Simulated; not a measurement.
# Zr (P6_3/mmc, 2 atoms in the cell): optical mode 2 B1g against strain, fitted and tested on a withheld row

System: Zr (P6_3/mmc, 2 atoms in the cell), 2 Zr in the cell. From the study “Zr (P6_3/mmc, 2 atoms in the cell): modes against uniaxial strain along c”.

Method: DFT PBEsol, scalar-relativistic, plane waves, PAW; PAW set soft_1. Settings shared by all rows: cutoff 420 eV, 15×15×8 k-mesh. These are harmonic frequencies at zero temperature: anharmonic shifts, linewidths and thermal expansion are left out. The PAW files were made for PBE; the program adapts parts of them to the functional of the run, but their partial waves stay those of PBE, an approximation that was not tested in this session. Only the zone centre was solved, so an instability at another wavevector cannot show here.

Optical modes are counted from below at rest and tracked from member to member by their patterns, and modes that stay within 0.3 cm⁻¹ of each other stand once; labels, where given, are those at rest; the edges not held and the atoms are relaxed in each cell; all runs use 15×15×8 k points and Methfessel-Paxton smearing of 0.2 eV.

Results; the value marked ? is withheld:

```csv
strain (%),optical mode 2 B1g (cm⁻¹)
-4,?
-3,180.77
-2,173.51
-1,167.55
0,163.22
1,160.65
2,159.66
3,159.38
4,158.73
```

Q: Fit the rows given and predict the optical mode 2 B1g at strain = -4 %.

**Law.** A mode that keeps its pattern shifts smoothly with strain, linearly at first; a cubic holds the slope and its change. In symbols, ω = c0 + c1 x + c2 x² + c3 x³, x in %, with optical mode 2 B1g in cm⁻¹.

**Fit.** Least squares on 8 rows gives c0 = 163.467, c1 = -3.1913, c2 = 0.72367 and c3 = -0.052247.

```csv
strain (%),computed,fit,computed − fit
-3,180.77,180.965,-0.195
-2,173.51,173.162,0.348
-1,167.55,167.434,0.116
0,163.22,163.467,-0.247
1,160.65,160.947,-0.297
2,159.66,159.561,0.099
3,159.38,158.995,0.385
4,158.73,158.937,-0.207
```

At zero strain the mode shifts by -3.19 cm⁻¹, or -1.95 %, for each percent of strain.

**Prediction.** At strain = -4 % the law predicts 191.155 cm⁻¹. The computed value is 188.83 cm⁻¹, 2.325 below the prediction (1.2 % of it). The row lies beyond the fitted rows, so this is an extrapolation. The miss is 9.1 times the rms residual of the fit, 0.255.

So the prediction fails: the law follows the fitted rows but not this one.

Wall times in the study that this comes from, which may hold more runs than are used here (PBEsol, Zr, 2 atoms, k-mesh 15×15×8, cutoff 420 eV), all on 4 threads of Arm Neoverse V1, shared host:

| run | runs | wall time |
| --- | --- | --- |
| cell relaxation | 10 | 5.3 to 17 s each |
| DFPT phonons | 9 | 18 to 26 s each |

[Logs are printed without paths, hosts, clocks, repeated set-up lines and the standing remarks that a program may print on its own settings, such as how far it seeks lower states.]

[Hosts, paths, dates, database ids (printed as entryN), source tags and the programs' standing remarks are cut or masked in the printed files.]
